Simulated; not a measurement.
# Charge state −1 of Tl_Zn in ZnO (P6_3mc), part 2 of 2

How does the lattice of ZnO (P6_3mc) respond to Tl_Zn at charge −1, and which states lie at the filling edge? The model is a cell of 72 host atoms with 1 Zn taken out and 1 Tl put in.

Plane-wave PAW DFT, r2SCAN; relaxation and single points of a defect supercell at fixed charge in a uniform background.

So far: The starting structure; Relaxing the atoms, r2SCAN.

## Step 3: Single point on the relaxed structure

Level of this step: plane-wave PAW DFT, r2SCAN; single point of a charged defect supercell on the structure relaxed with r2SCAN; PAW set soft_1.

The relaxed structure is kept and the sampling changed to a 2×2×2 shifted mesh. This run also reports how far each state near the gap is spread.

The sampling is now a 2×2×2 shifted mesh.

Input file qm1.point/input.yaml:

```yaml
crystal:
  checkpoint: "../qm1.relax.run"
  host: checkpoint
total_charge: -1
basis:
  ecutwfc: 500
  xc_grid: 2
hamiltonian:
  xc: r2scan
  pseudopotentials: { kind: paw, paw: { folder: soft_1 } }
kpoints:
  mp_grid: { grid: [2, 2, 2], shift: [0.5, 0.5, 0.5] }
scf:
  occupations: { method: fermi_dirac, width: 0.01 }
  max_iter: 60
output:
  forces: true
  eigenvalues: true
  charged_corrections:
    epsilon: [5.3, 5.3, 5.34]
    static_epsilon: [10.07, 10.07, 10.93]
    defect_position: [0.444444, 0.555556, 0.500209]
  eigenstates: { localisation: true }
  populations: true
  band_densities: [{ bands: [v1, v1] }, { bands: [c1, c1] }]
  write_density: true
  write_potential: true
  volumetric_format: npy
  elf: true
checkpoint:
  read: "../qm1.relax.run"
  write: "../qm1.point.run"
  compress: false
  write_wavefunctions: false
  write_every: 100000
```

Started as:

```
$ dft run input.yaml --threads 4 --pin off --max-ram 15073MiB --backend cpu --events-out ev --progress --plain --runs-dir out
```

Numbers of over 12 decimals in the logs are rounded to 6 here.

Output:

```text
[...]
crystal.checkpoint: the structure is that of <dir>, a `relax` run, at its step 10: its result, under r2scan at a charge of -1 e; 72 atoms read, 0 with a starting moment; crystal.structure_sha256 for this input is
[...]
Crystal: 72 atoms, lattice volume = 850.248 Å³
Basis set: ecut = 500 eV, 21561 PW (Γ), exchange–correlation on 144×144×160 points (8 copies of the dense FFT grid, shifted against one another)
Bands: 397, of which v1, the nominal top of the filled ones, is band 325 counted from 1 (324 counted from 0)
Symmetry: 1 space group operations
[...]
k-points: 4 of 8 (time reversal used)
[...]
SCF iter   8: F=-148340.729829 eV  HF=-148340.729829 eV  |F-HF|=1.69e-9  |Δ(HF+E_count)|=   5.08e-8  Δρ=2.47e-6  dr2=5.31e-8  dr2_τ=3.10e-9  ethr=1.54e-11  ⟨swp⟩=10.0  Hψ=10286  notcnv=0
SCF 1 converged in 8 iterations: F = -148340.729829 eV  dr2 = 5.31e-8
[...]
SCF converged after 8 iterations
Free energy (F): -148340.729829 eV
[...]
Internal energy: -148340.729829 eV  (E = F + TS)
E sigma→0 (E₀):  -148340.729829 eV
Fermi energy:    8.832973 eV
[...]
--- Forces (eV/Å), atoms counted from 1 ---
  atom   1  Zn    -0.00631715    -0.00987548    -0.00324078
  atom   2  Zn     0.00127402    -0.01207508     0.00346898
  [... 8 atoms left out ...]
  atom  11  O      0.09286680     0.05885323     0.05236290
  [... 2 atoms left out ...]
  atom  14  Zn    -0.03629546     0.01065073     0.01745722
  [... 15 atoms left out ...]
  atom  30  Zn     0.01171333    -0.04247869     0.01924962
  [... 4 atoms left out ...]
  atom  35  O     -0.08409047     0.04162003     0.04175850
  [... 2 atoms left out ...]
  atom  38  Tl     0.00213139     0.00105365    -0.04143841
  [... 1 atom left out ...]
  atom  40  O     -0.00182583     0.00705496    -0.07464533
  [... 2 atoms left out ...]
  atom  43  O      0.00005453    -0.10626805     0.05611400
  [... 2 atoms left out ...]
  atom  46  Zn    -0.02314453     0.02529000     0.01609760
  [... 15 atoms left out ...]
  atom  62  Zn     0.04110889     0.01450255     0.01889760
  [... 7 atoms left out ...]
  atom  70  Zn     0.03800850     0.03546146     0.00808872
  [... 2 atoms left out ...]
  max |Σ_I F_I| component: 2.66e-2 eV/Å
[...]
F Makov-Payne    = n/a  (the rows are of the electrons' constant alone; dft place-levels tells what screens the charge)
[...]
--- Band table (eV) ---
[...]
[... further k-points left out ...]
--- Löwdin populations: 72 sites ---
  site symbol       q [e]
     0     Zn     10.5201
     1     Zn     10.5180
  [... 8 atoms left out ...]
    10      O      7.1900
  [... 2 atoms left out ...]
    13     Zn     10.5122
  [... 15 atoms left out ...]
    29     Zn     10.5124
  [... 4 atoms left out ...]
    34      O      7.1896
  [... 2 atoms left out ...]
    37     Tl     12.9320
  [... 1 atom left out ...]
    39      O      7.2419
  [... 2 atoms left out ...]
    42      O      7.1899
  [... 2 atoms left out ...]
    45     Zn     10.5122
  [... 15 atoms left out ...]
    61     Zn     10.5124
  [... 7 atoms left out ...]
    69     Zn     10.5124
  [... 2 atoms left out ...]
  spilling = 0.009036 (of n_electrons = 650.000000)
--- Band densities, each state counted as filled ---
  window                                       electrons  max residual (eV)  cut levels
  bands: [v1, v1]                               2.000000             2.4e-9           0
  bands: [c1, c1]                               2.000000             2.0e-4           0
```

It took 3.1 min on 4 threads of Arm Neoverse V2, shared host; peak memory 7.5 GiB; 12 min of CPU time.

Reading the cycles: dr2 is the Hartree energy of the density residual (eV), the measure of convergence; HF is the Harris–Foulkes estimate of the energy, which meets the free energy F at convergence.

Under r2SCAN at a 2×2×2 shifted mesh the largest force component on this structure is 0.11 eV/Å, so it isn't at rest in these settings.

States next to the filling edge at the first k-point, on the run's own zero (eigenstates.tsv). The participation number counts the atoms that a state is spread over, of 72; bands count from 0.

| spin | band | energy (eV) | occupation | participation | largest share on | share |
| --- | --- | --- | --- | --- | --- | --- |
| both | 319 | 6.765 | 2.00 | 42.6 | O40 | 0.06 |
| both | 320 | 6.768 | 2.00 | 41.6 | O39 | 0.07 |
| both | 321 | 6.802 | 2.00 | 52.4 | O51 | 0.05 |
| both | 322 | 6.880 | 2.00 | 58.4 | O15 | 0.04 |
| both | 323 | 6.982 | 2.00 | 55.5 | O39 | 0.03 |
| both | 324 | 8.171 | 2.00 | 8.2 | Tl38 | 0.24 |
| both | 325 | 9.893 | 0.00 | 67.5 | Tl38 | 0.02 |
| both | 326 | 10.570 | 0.00 | 58.7 | Zn29 | 0.03 |
| both | 327 | 10.762 | 0.00 | 59.1 | Zn13 | 0.03 |
| both | 328 | 11.155 | 0.00 | 56.4 | Zn66 | 0.03 |
| both | 329 | 11.484 | 0.00 | 56.3 | Tl38 | 0.03 |

Under r2SCAN at the first k-point of a 2×2×2 shifted mesh, the highest filled state is spread over 8 of 72 atoms, and the lowest empty one, 1.72 eV above it, is spread over 67 of 72 atoms.

Löwdin populations of the atoms near the centre, and their excess over far atoms of the same element, which can also hold differences between inequivalent host sites (the log counts sites from 0):

| atom | distance from the centre (Å) | electrons | excess |
| --- | --- | --- | --- |
| Tl38 | 0.20 | 12.932 | - |
| O35 | 2.28 | 7.190 | -0.135 |
| O43 | 2.29 | 7.190 | -0.135 |
| O11 | 2.31 | 7.190 | -0.135 |
| O40 | 2.81 | 7.242 | -0.083 |
| Zn70 | 3.22 | 10.512 | -0.008 |
| Zn62 | 3.23 | 10.512 | -0.008 |
| Zn46 | 3.23 | 10.512 | -0.008 |

Smooth density of the highest filled band in the ac plane at fractional y = 0.556, through the centre, with atoms of Zn and O and Tl within 0.45 Å of it.

Ten even steps from '_' (-0.05 Å⁻³) to '@' (0.43 Å⁻³), each cell a mean:
```
......................::::............................
......................................................
......................................................
......................::--............................
......................++%%::..........................
......................**@@::..........................
......................**%%--..........................
......................................................
......................................................
....................::::::::::........................
..................::::____..::........................
......................____............................
......................................................
......................................................
......................................................
......................................................
......................................................
......................................................
......................................................
......................................................
......................................................
......................................................
......................................................
........................::............................
```
Columns run along a (9.7 Å), rows up along c (10.4 Å). Atoms in or near the plane, at fractional coordinates: Zn at (0.11, 0.00), O at (0.11, 0.19), Zn at (0.11, 0.50), O at (0.11, 0.69), Zn at (0.44, 0.98), O at (0.44, 0.18), Tl at (0.44, 0.52), O at (0.44, 0.77), Zn at (0.78, 0.00), O at (0.78, 0.19), Zn at (0.78, 0.50), O at (0.78, 0.69).

Smooth density of the lowest empty band in the ac plane at fractional y = 0.556, through the centre, with atoms of Zn and O and Tl within 0.45 Å of it.

Values in units of 1e-2 Å⁻³, 13 rows by 16 columns, each cell a mean:
```
0.2 0.2 0.2 0.1 0.1 0.1 0.2 0.6 0.1 0.1 0.1 0.1 0.2 0.2 0.1 0.1
0.2 0.3 0.3 0.2 0.1 0.0 0.2 0.3 0.1 0.1 0.1 0.2 0.3 0.2 0.2 0.1
0.2 0.1 0.1 0.2 0.2 0.1 1.7 4.0 0.4 0.1 0.2 0.1 0.1 0.1 0.3 0.3
0.1 2.0 0.9 0.1 0.1 0.1 0.9 1.9 0.3 0.1 0.1 0.1 2.0 0.8 0.1 0.2
0.1 0.9 0.3 0.1 0.1 0.2 0.3 0.4 0.3 0.1 0.1 0.1 0.8 0.4 0.1 0.2
0.2 0.1 0.1 0.1 0.2 0.7 0.7 0.2 0.9 0.4 0.1 0.1 0.1 0.2 0.2 0.2
0.1 0.3 0.2 0.1 0.1 0.4 0.4 0.0 0.6 0.2 0.1 0.1 0.4 0.1 0.1 0.1
0.1 0.1 0.1 0.1 0.1 0.1 0.3 0.4 0.2 0.0 0.1 0.1 0.1 0.1 0.1 0.1
0.2 0.1 0.1 0.1 0.1 0.1 0.1 0.1 0.1 0.1 0.1 0.1 0.1 0.1 0.2 0.2
0.1 0.2 0.1 0.1 0.2 0.1 0.1 0.1 0.1 0.2 0.2 0.1 0.2 0.1 0.2 0.3
0.2 2.1 0.9 0.1 0.2 0.1 1.0 2.0 0.3 0.2 0.2 0.2 1.9 1.1 0.1 0.1
0.1 0.2 0.1 0.1 0.2 0.1 0.2 0.4 0.1 0.1 0.2 0.1 0.2 0.1 0.2 0.2
0.2 0.3 0.2 0.2 0.1 0.1 0.2 0.5 0.1 0.1 0.1 0.1 0.3 0.2 0.3 0.2
```
Columns run along a (9.7 Å), rows up along c (10.4 Å). Atoms in or near the plane, at fractional coordinates: Zn at (0.11, 0.00), O at (0.11, 0.19), Zn at (0.11, 0.50), O at (0.11, 0.69), Zn at (0.44, 0.98), O at (0.44, 0.18), Tl at (0.44, 0.52), O at (0.44, 0.77), Zn at (0.78, 0.00), O at (0.78, 0.19), Zn at (0.78, 0.50), O at (0.78, 0.69).

ELF in the ac plane at fractional y = 0.556, through the centre, with atoms of Zn and O and Tl within 0.45 Å of it. It is the smooth field of the valence electrons, not physical close to the nuclei.

Values, 13 rows by 16 columns, each cell a mean:
```
0.15 0.07 0.08 0.22 0.47 0.19 0.06 0.03 0.10 0.35 0.39 0.12 0.06 0.09 0.31 0.48
0.13 0.08 0.08 0.13 0.19 0.11 0.25 0.31 0.16 0.15 0.19 0.09 0.09 0.08 0.23 0.31
0.13 0.32 0.30 0.13 0.13 0.28 0.73 0.67 0.59 0.14 0.12 0.19 0.34 0.23 0.11 0.13
0.47 0.70 0.71 0.40 0.12 0.25 0.68 0.70 0.52 0.13 0.16 0.66 0.65 0.72 0.21 0.12
0.47 0.70 0.70 0.42 0.08 0.15 0.23 0.24 0.20 0.10 0.17 0.63 0.68 0.68 0.23 0.08
0.12 0.13 0.14 0.12 0.11 0.38 0.29 0.20 0.39 0.24 0.08 0.14 0.13 0.14 0.09 0.07
0.12 0.02 0.03 0.14 0.16 0.27 0.21 0.12 0.30 0.18 0.16 0.09 0.01 0.06 0.23 0.37
0.17 0.11 0.11 0.23 0.35 0.15 0.28 0.33 0.19 0.25 0.35 0.14 0.11 0.12 0.34 0.48
0.08 0.08 0.07 0.10 0.15 0.08 0.06 0.07 0.06 0.13 0.14 0.07 0.08 0.07 0.11 0.15
0.30 0.65 0.60 0.21 0.14 0.16 0.50 0.60 0.32 0.14 0.13 0.41 0.66 0.55 0.16 0.14
0.60 0.63 0.71 0.43 0.11 0.34 0.73 0.60 0.65 0.15 0.16 0.69 0.59 0.75 0.31 0.10
0.28 0.46 0.43 0.19 0.05 0.19 0.52 0.58 0.39 0.08 0.08 0.32 0.47 0.41 0.15 0.05
0.12 0.03 0.05 0.13 0.20 0.11 0.08 0.05 0.11 0.16 0.16 0.10 0.02 0.07 0.13 0.15
```
Columns run along a (9.7 Å), rows up along c (10.4 Å). Atoms in or near the plane, at fractional coordinates: Zn at (0.11, 0.00), O at (0.11, 0.19), Zn at (0.11, 0.50), O at (0.11, 0.69), Zn at (0.44, 0.98), O at (0.44, 0.18), Tl at (0.44, 0.52), O at (0.44, 0.77), Zn at (0.78, 0.00), O at (0.78, 0.19), Zn at (0.78, 0.50), O at (0.78, 0.69).

From the caveats of place-levels on the r2SCAN run of this state at a 2×2×2 shifted mesh, each cut to its opening words:

- charge −1: its displacements don't fall off away from the defect: farther atoms stand 0.04 Å off the host's places

## Step 4: Outcome

| Item | Value |
| --- | --- |
| charge | −1 |
| total moment | none, the run has no spin polarisation |
| energy gained in the first finished relaxation of this state as set up | 4.53 eV, from the randomly displaced start |
| largest displacement from the ideal sites | 0.83 Å |
| neighbours of Tl38 | O 2.37, O 2.37, O 2.37, O 2.61, Zn 3.16, Zn 3.16, Zn 3.17 Å |
| move of Tl38 off its site | 0.20 Å |
| highest filled state at the first k-point | spread over 8 of 72 atoms |
| lowest empty state at the first k-point | 1.72 eV above it, spread over 67 of 72 atoms |

What this shows: At charge −1 the cell relaxes by 4.53 eV from its start (a figure that depends in part on that start) in its first finished relaxation; after the last one (r2SCAN) atoms stand up to 0.83 Å from the ideal sites; at the first k-point the highest filled state is spread over 8 of 72 atoms and the lowest empty one lies 1.72 eV above it. place-levels (r2SCAN) holds charge −1 at 0 μB, and puts (0/−1) at 1.57 eV above the valence top, with a gap of 1.23 eV. The energy fell by 4.525 eV from the randomly displaced start; against the sites as typed, O40 ends farthest off, by 0.83 Å, once the mean shift is taken out. Against a neutral run at the same places, place-levels reads the difference in charge as narrow (1.62 Å where it is widest against the cell, wide from 1.81 Å); the carrier so read can be that of either run. Keep in mind: r2SCAN makes the gap too small and tends to spread out bound carriers; spin–orbit coupling, which can matter with heavy atoms, is left out; force components of up to 0.11 eV/Å remain in a run at the final settings.

[Logs are printed without paths, hosts, clocks, repeated set-up lines and the standing remarks that a program may print on its own settings, such as how far it seeks lower states.]

[Hosts, paths, dates, database ids (printed as entryN), source tags and the programs' standing remarks are cut or masked in the printed files.]

[A defect's name tells the site on which it was built; relaxed atoms can leave that site.]

[For some hosts the program warned that the k-mesh of the response run may be too coarse for force constants and the static dielectric constant; such warnings are not shown here.]
